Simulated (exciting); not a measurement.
Consider BaTiO3, space group P4mm.

```cif
data_structure
_symmetry_space_group_name_H-M 'P 1'
_symmetry_Int_Tables_number 1
_cell_length_a 3.9998
_cell_length_b 3.9998
_cell_length_c 4.0180
_cell_angle_alpha 90.000
_cell_angle_beta 90.000
_cell_angle_gamma 90.000
_cell_volume 64.28
loop_
_atom_site_label
_atom_site_type_symbol
_atom_site_fract_x
_atom_site_fract_y
_atom_site_fract_z
_atom_site_occupancy
Ba1 Ba 0.00000 0.00000 0.00000 1
Ti2 Ti 0.50000 0.50000 0.49000 1
O3 O 0.00000 0.50000 0.51700 1
O4 O 0.50000 0.00000 0.51700 1
O5 O 0.50000 0.50000 0.01900 1
```

Absorber: atom 3, with 2 Ti at 2.00 Å (linear, site symmetry 2mm). Method: exciting, all-electron LAPW+lo, PBEsol, exchange and screened direct term (singlet BSE), 4×4×3 shifted k points, 41 conduction bands, |G+q| up to 3 bohr⁻¹, full RPA screening with nempty = 65, Lorentzian half width 0.45 eV.

The database entry behind the starting cell differs from later determinations by our own check (c/a about 0.6 % short), so it need not match the best structure at ambient conditions.

Question: What does the O K spectrum look like, and is there a bound core exciton?

Bound core exciton? Undecided on this mesh: the first bright state (over 5 % of the brightest) lies at -0.25 eV from the Kohn–Sham onset and at -0.39 eV from the lowest bare transition of its own mesh; weaker or dark states reach down to -0.50 eV. Maxima (height): -0.1 eV (1.00), 2.3 eV (0.69), 5.3 eV (0.67), 6.1 eV (0.66), 8.8 eV (0.35), 12.7 eV (0.55) and 13.5 eV (0.54); 3 lower ones aren't listed.

Energy from the Kohn–Sham onset, core level to the lowest empty state found on the meshes used; Im ε in relative units:

```tsv
E (eV)	Im ε
-4.0	0.02
-3.5	0.03
-3.0	0.04
-2.5	0.05
-2.0	0.07
-1.5	0.11
-1.0	0.20
-0.5	0.51
0.0	1.00
0.5	0.55
1.0	0.37
1.5	0.35
2.0	0.52
2.5	0.66
3.0	0.46
3.5	0.42
4.0	0.48
4.5	0.59
5.0	0.66
5.5	0.66
6.0	0.66
6.5	0.57
7.0	0.41
7.5	0.34
8.0	0.32
8.5	0.33
9.0	0.32
9.5	0.24
10.0	0.25
10.5	0.32
11.0	0.30
11.5	0.27
12.0	0.32
12.5	0.51
13.0	0.49
13.5	0.54
14.0	0.44
14.5	0.40
15.0	0.38
15.5	0.28
16.0	0.24
16.5	0.17
17.0	0.14
17.5	0.15
18.0	0.18
18.5	0.22
19.0	0.20
19.5	0.20
20.0	0.21
20.5	0.27
21.0	0.22
21.5	0.18
22.0	0.18
22.5	0.15
23.0	0.13
23.5	0.12
24.0	0.10
24.5	0.09
25.0	0.09
25.5	0.08
26.0	0.08
26.5	0.10
```

A mesh of 48 points doesn't converge binding energies, and fine structure above the first lines is partly noise of the mesh. Exchange and the short-range direct term aren't converged in the kernel cutoff. The zero comes from the unshifted 4×4×4 ground-state mesh; it is exact only where the band minimum lies on that mesh. The Kohn–Sham onset, 504 eV, is no photon energy: the scale needs a rigid shift. Bands and screening come from semilocal DFT, whose small gap overscreens. Vibrations and energy-dependent lifetimes are left out. The structure is a published determination, not relaxed.

Run times and hardware (exciting, PBEsol, LAPW, BaTiO3, 5 atoms), all on 4 MPI ranks of Arm Neoverse V2, shared host:

| run | k-mesh | empty bands | wall time |
| --- | --- | --- | --- |
| SCF | 4×4×4 | – | 2.3 min |
| core-level BSE, from stored matrix elements | 4×4×3 | 41 | 14 min |

Each time is that of one step. Some steps read the files of earlier runs, which need not all be listed here.

[Banner, clock and machine lines of the logs are left out without a mark of their own.]

[Logs are printed without paths, hosts, clocks, repeated set-up lines and the standing remarks that a program may print on its own settings, such as how far it seeks lower states.]

[Hosts, paths, dates, database ids (printed as entryN), source tags and the programs' standing remarks are cut or masked in the printed files.]
